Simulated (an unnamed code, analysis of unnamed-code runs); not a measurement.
# V_O (site 1) in TaAlO4 (C2/m): charge-transition levels and formation energies

Aim: at which Fermi levels does V_O (site 1) in TaAlO4 (C2/m) change its charge? The model is a cell of 24 host atoms with 1 O taken out.

Main program and level: unnamed code; place-levels on LDA runs: charge-transition levels and formation energies with image-charge correction and potential alignment at the atomic sites.

## 1. The starting structure

The cell holds 23 atoms: 4 Ta, 4 Al and 15 O. Cell: a = 7.500 Å, b = 6.311 Å, c = 6.403 Å, α = 106.9°, β = 90.0°, γ = 107.3°. It derives from TaAlO4 (space group C2/m). Nearest the centre at fractional (0.471, 0.884, 0.134): Al3 at 1.83 Å, Ta13 at 1.88 Å, Ta1 at 2.24 Å, O19 at 2.52 Å, O11 at 2.56 Å, O9 at 2.66 Å, O5 at 2.80 Å, O16 at 2.80 Å.

As a file:

```xyz
23
Lattice="0.0000 -7.4998 0.0000 -6.0259 1.8750 -0.0010 1.9514 0.0000 -6.0986" Properties=species:S:1:pos:R:3 pbc="T T T"
Ta   -3.2505   -1.8750   -4.6846
Ta   -0.8240    0.0000   -1.4150
Al   -3.2562   -1.8750   -1.0924
Al   -0.8183    0.0000   -5.0071
O    -2.7566    0.0000   -4.8676
O    -1.3179   -1.8750   -1.2320
O     0.9931    0.0000   -5.2816
O    -0.6766    0.0000   -3.2100
O    -3.3979   -1.8750   -2.8896
O    -2.8877    0.0000   -0.8675
O    -1.1868   -1.8750   -5.2320
Ta   -3.2505   -5.6249   -4.6846
Ta   -0.8240   -3.7499   -1.4150
Al   -3.2562   -5.6249   -1.0924
Al   -0.8183   -3.7499   -5.0071
O    -2.7566   -3.7499   -4.8676
O    -1.3179   -5.6249   -1.2320
O    -5.0676   -5.6249   -0.8180
O     0.9931   -3.7499   -5.2816
O    -0.6766   -3.7499   -3.2100
O    -3.3979   -5.6249   -2.8896
O    -2.8877   -3.7499   -0.8675
O    -1.1868   -5.6249   -5.2320
```

Known beforehand: the electronic dielectric constant, principal values (3.66, 3.99, 4.06), and the static one, principal values (8.91, 10.89, 13.23), computed on the host (DFPT, PBEsol, on the LDA cell), and a cell off the functional's own equilibrium shifts the ionic part.

The cell's shortest repeat is 6.3 Å.

## 2. Charge states

A transition level is the Fermi level at which two charge states cost the same, so each charge needs its own total energy, at its own relaxed structure.

Each atom starts 0.08 Å or so off its site in a random direction. Forces are taken at the zone centre alone. The cell holds 1 electron fewer than the neutral one, with a uniform background that keeps it neutral on the whole. The electron count is odd, so at least one spin is unpaired; this run locks the moment at 1 μB.

The sampling was tested on the host first: at the k-points planned (1x1x1 Gamma-centred) its energy lies 0.009 eV an atom from the dense-mesh value, under the bound of 0.02 eV set for this test; that bounds the host's error, not the defect's.

One of the inputs; charge, spin and start change from state to state.

qp1_M1.relax_smeared/input.yaml

```yaml
crystal:
  lattice:
    - [0.0, -3.74990733, 0.0]
    - [-6.02588643, 1.87495366, -0.0010165]
    - [1.95138911, 0.0, -6.0985647]
  atoms:
    - { symbol: Ta, position: [0.89406286, 0.78812572, 0.76801981] }
    - { symbol: Ta, position: [0.10593714, 0.21187428, 0.23198019] }
    - { symbol: Al, position: [0.79917549, 0.59835097, 0.17903095] }
    - { symbol: Al, position: [0.20082451, 0.40164903, 0.82096905] }
    - { symbol: O, position: [0.35794904, 0.71589809, 0.7980371] }
    - { symbol: O, position: [0.64205096, 0.28410191, 0.2019629] }
    - { symbol: O, position: [0.94218003, 0.88436006, 0.13397968] }
    - { symbol: O, position: [0.05781997, 0.11563994, 0.86602032] }
    - { symbol: O, position: [0.14135849, 0.28271698, 0.52630872] }
    - { symbol: O, position: [0.85864151, 0.71728302, 0.47369128] }
    - { symbol: O, position: [0.26262704, 0.52525409, 0.14216462] }
    - { symbol: O, position: [0.73737296, 0.47474591, 0.85783538] }
  supercell: [2, 1, 1]
  defects: [{ vacancy: 6 }]
total_charge: 1
basis:
  ecutwfc: 420
  xc_grid: 2
hamiltonian:
  xc: lda
kpoints:
  mp_grid: { grid: [1, 1, 1] }
magnetization:
  spin_polarized: true
  initial_magnetization: 1
  spin_locking: { lock_magnetization: hard }
scf:
  occupations: { method: fermi_dirac, width: 0.01 }
  max_iter: 80
output:
  forces: true
  charged_corrections:
    epsilon: [[3.73, 0.0, 0.13], [0.0, 4.06, 0.0], [0.13, 0.0, 3.92]]
    static_epsilon: [[9.93, 0.0, 0.99], [0.0, 13.23, 0.0], [0.99, 0.0, 9.87]]
relax:
  f_tol: 0.01
  max_steps: 80
  random_displacement: { amplitude: 0.08, seed: 7 }
checkpoint:
  write: "../qp1_M1.relax_smeared.run"
  compress: false
  write_wavefunctions: true
  write_every: 100000
```

The run is started by

```console
$ dft run input.yaml --threads 4 --pin off --max-ram 7536MiB --backend cpu --events-out ev --progress --plain --runs-dir out
```

The run of this state that the levels use, under LDA:

qp1_M1.point/input.yaml

```yaml
crystal:
  checkpoint: "../qp1_M1.relax_smeared.run"
  host: checkpoint
total_charge: 1
basis:
  ecutwfc: 420
  xc_grid: 2
hamiltonian:
  xc: lda
kpoints:
  mp_grid: { grid: [1, 1, 1] }
magnetization:
  spin_polarized: true
  initial_magnetization: 1
  spin_locking: { lock_magnetization: hard }
scf:
  occupations: { method: fermi_dirac, width: 0.01 }
  max_iter: 80
output:
  forces: true
  eigenvalues: true
  charged_corrections:
    epsilon: [[3.73, 0.0, 0.13], [0.0, 4.06, 0.0], [0.13, 0.0, 3.92]]
    static_epsilon: [[9.93, 0.0, 0.99], [0.0, 13.23, 0.0], [0.99, 0.0, 9.87]]
    defect_position: [0.47109, 0.88436, 0.13398]
  eigenstates: { localisation: true }
  populations: true
  efg: {}
  band_densities: [{ bands: [v1, v1] }, { bands: [c1, c1] }]
  write_density: true
  write_potential: true
  volumetric_format: npy
  elf: true
checkpoint:
  write: "../qp1_M1.point.run"
  compress: false
  write_wavefunctions: false
  write_every: 100000
```

Relaxations under LDA at the zone centre alone; times on 4 threads of AMD EPYC 9R45, shared host:

```
charge  moment (μB)  occupations    outcome  steps  largest displacement against the far atoms (Å)   time
    +1            1  fermi-dirac  converged     10                                            0.30  5.9 s
     0            0  fermi-dirac  converged     14                                            0.24  4.8 s
```

Single points under LDA at the zone centre alone; times on 4 threads of AMD EPYC 9R45, shared host:

```csv
charge,moment (μB),occupations,outcome,time
+1,1,fermi-dirac,converged,2.9 s
0,0,fermi-dirac,converged,0.64 s
```

Distances (Å) from the ideal centre to the nearest atoms after relaxation with LDA:

| charge | moment (μB) | 1. | 2. | 3. | 4. | 5. | 6. |
| --- | --- | --- | --- | --- | --- | --- | --- |
| 0 | 0 | Al 1.71 | Ta 1.79 | Ta 2.25 | O 2.46 | O 2.52 | O 2.52 |
| +1 | 1 | Ta 1.88 | Al 1.96 | Ta 2.36 | O 2.42 | O 2.42 | O 2.46 |

## 3. place-levels, LDA

A charged cell interacts with its images and the background, and its potential has another zero than the host's. place-levels removes the first by a point-charge model, screened by the static dielectric constant since the ions have relaxed around the charge, and the second by comparing potentials at atoms far from the defect.

The host is a run of the defect-free crystal in the same cutoffs, grids and k-points, so that basis and sampling errors cancel in part in the differences. The host is run in a cell of 12 atoms on a matching mesh. Its band edges are searched through the zone by a band path, so the gap is smaller than, or equal to, that on the mesh. Chemical potentials are energies per atom of O (O2 molecule), run with the same functional and cutoff.

levels.point.yaml

```yaml
host:
  run: host.point.run
states: [qp1_M1.point.run, q0.point.run]
geometry_from:
  qp1_M1.point.run: qp1_M1.relax_smeared.run
  q0.point.run: q0.relax_smeared.run
  host.point.run: host.relax.run
chemical_potentials:
  O:
    energy: -552.351713
    dataset: "<sha256 of the dataset>"
epsilon:
  - [3.73, 0.0, 0.13]
  - [0.0, 4.06, 0.0]
  - [0.13, 0.0, 3.92]
static_epsilon:
  - [9.93, 0.0, 0.99]
  - [0.0, 13.23, 0.0]
  - [0.99, 0.0, 9.87]
vertical:
  - { from: qp1_M1.point.run, to: qp1_M1.point_neutral.run }
```

The run is started by

```console
$ dft place-levels levels.point.yaml -- --threads 4 --pin off --max-ram 7536MiB
```

What it wrote:

```text
[... repeated set-up lines and file paths are left out, and long positions are rounded to six places ...]
(+1/0) 2.199 eV above the valence edge, 2.019 eV under the conduction edge
formation energy of charge +1: +3.982 eV with the Fermi level at the valence edge
formation energy of charge 0: +6.181 eV with the Fermi level at the valence edge
vertical +1 to 0: no energy, since no alignment is typed
  the change from vertical[0].from (qp1_M1.point.run) to vertical[0].to (qp1_M1.point_neutral.run): by its potential at epsilon [[3.73, 0, 0.13], [0, 4.06, 0], [0.13, 0, 3.92]] it stands at 0.496 0.897 0.152, with an rms radius of about 1.5 Å (0.3 1.1 0.9 Å [...]
  edges by lda, gap 4.218 eV; the host is sampled to repeats of 6.31 Å
  the defect's cells are sampled to repeats of 6.31 Å, like sampling
  charge +1: -49148.5968 eV with its correction of -0.040 eV, at epsilon [[9.93, 0, 0.99], [0, 13.23, 0], [0.99, 0, 9.87]], aligned at sites: -0.3318 eV, mean over 10 atomic sites at or beyond 3.16 Å from the host's site at [0.4685, 0.8862, 0.1375] by the [...]
  charge 0: +0.000 eV for its dipole among its images, +0.005 omitted
  of states[0] (qp1_M1.point.run): it parts from the run at its places by a charge that spreads by about 1.1 Å along one vector (1 Å or more is wide), by its potential at epsilon [[3.73, 0, 0.13], [0, 4.06, 0], [0.13, 0, 3.92]], taken for that of held ions [...]
  of states[1] (q0.point.run): its only k-point is the zone centre, where a defect's energies can be off by tenths of an eV or more: see "From the zone centre to a mesh" in the quickstart; [...]
  of vertical[0].from (qp1_M1.point.run): its only k-point is the zone centre, where a defect's energies can be off by tenths of an eV or more: see "From the zone centre to a mesh" in the quickstart; [...]
  of vertical[0].to (qp1_M1.point_neutral.run): its only k-point is the zone centre, where a defect's energies can be off by tenths of an eV or more: see "From the zone centre to a mesh" in the quickstart; [...]
```

Elapsed: 0.11 s, on 4 threads of AMD EPYC 9R45, shared host.

Levels between the charges placed, in eV above the valence top:

|  | gap (eV) | (+1/0) |
| --- | --- | --- |
| LDA | 4.22 | 2.20 |

Corrections by state:

```
charge  moment (μB)  image terms and alignment (eV)  band filling (eV)                                 ε used  over the lowest of its charge, as the program ranks them, band filling apart (eV)
    +1          1.0                          -0.040                  -  principal values (8.91, 10.89, 13.23)                                                                              0.000
     0          0.0                           0.000                  -                                      -                                                                              0.000
```

The charged structures listed were also run neutral, and place-levels reads from each pair, by the potential or the spins, how wide the charge is by which they differ; that can be the carrier of either run.

| charge | rms radius (Å) | spread where it is widest against the cell (Å) | wide from (Å) | reading |
| --- | --- | --- | --- | --- |
| +1 | 1.5 | 1.13 | 0.99 | wide |

The neutral runs of these pairs need not share the spin of the lowest neutral state, and very wide values only mean spread over the cell.

From the program's caveats on the states, each cut to its opening words:

- charge +1 (1 μB): it parts from the run at its places by a charge that spreads by about 1.1 Å along one vector (1 Å or more is wide), by its potential at epsilon [[3.73, 0, [...]
- charge +1 (1 μB), 0: its only k-point is the zone centre, where a defect's energies can be off by tenths of an eV or more
- charge +1 (1 μB): its alignment with the host at atomic sites is doubtful: the mean over the far sites moves by +0.0576 eV from their farther parts to their nearer, more than [...]
- charge +1 (1 μB): the far atoms show a dipole or second moment of the defect's charge, for which the correction takes or leaves out 0.052 eV: further moments aren't read, and [...]
- charge +1 (1 μB): its displacements don't fall off away from the defect: farther atoms stand 0.023 Å off the host's places
- charge +1 (1 μB): flagged: stability check not made
- charge 0: its displacements don't fall off away from the defect: farther atoms stand 0.018 Å off the host's places

Chemical potentials of the elements' reference phases, run alike. Formation energies (elemental references), with the Fermi level at the valence top and at the conduction bottom (gap 4.22 eV):

```
charge  at valence top (eV)  at conduction bottom (eV)  correction included (eV)
    +1                 3.98                       8.20                     -0.04
     0                 6.18                       6.18                      0.00
```

| Fermi level (eV) | lowest formation energy (eV) |
| --- | --- |
| 0.00 | 3.98 |
| 0.38 | 4.36 |
| 0.77 | 4.75 |
| 1.15 | 5.13 |
| 1.53 | 5.51 |
| 1.92 | 5.90 |
| 2.30 | 6.18 |
| 2.69 | 6.18 |
| 3.07 | 6.18 |
| 3.45 | 6.18 |
| 3.83 | 6.18 |
| 4.22 | 6.18 |

## 4. Summary of results

```json
{
 "gap of the host": "4.22 eV (LDA)",
 "level (plus 1/0)": "2.20 eV above the valence top",
 "lowest of the charges placed, just above the valence top (0.02 eV)": "+1",
 "lowest of the charges placed, just below the conduction bottom (0.02 eV)": "0",
 "lowest formation energy at mid-gap of the charges run, elemental references": "6.09 eV"
}
```

**Reading.** Of the charges placed (0 and +1), the lowest changes at 2.20 eV (+1/0) above the valence top, in a gap of 4.22 eV. Charges above +1 and below 0 were not placed, so these runs say nothing of levels that involve them. States placed: +1 at 1 μB; 0 at 0 μB. Other spin states or structures, where not listed, weren't placed. The program doubts the alignment of potentials for at least one state, a sign that the cell is small. Keep in mind: sampling at the zone centre alone can move energies of charged and open-shell states by tenths of an eV or more in cells of this size; the images are only 6.3 Å apart; LDA makes the gap too small and tends to spread out bound carriers; where a gas molecule sets a chemical potential or the host's formation energy, its binding is uncorrected; spin–orbit coupling, which can matter with heavy atoms, is left out.

[Logs are printed without paths, hosts, clocks, repeated set-up lines and the standing remarks that a program may print on its own settings, such as how far it seeks lower states.]

[Hosts, paths, dates, database ids (printed as entryN), source tags and the programs' standing remarks are cut or masked in the printed files.]

[Where a table of states has a column of steps, it counts the stored structures, which are thinned; the runs took as many ionic steps or more.]

[A defect's name tells the site on which it was built; relaxed atoms can leave that site.]

[For some hosts the program warned that the k-mesh of the response run may be too coarse for force constants and the static dielectric constant; such warnings are not shown here.]
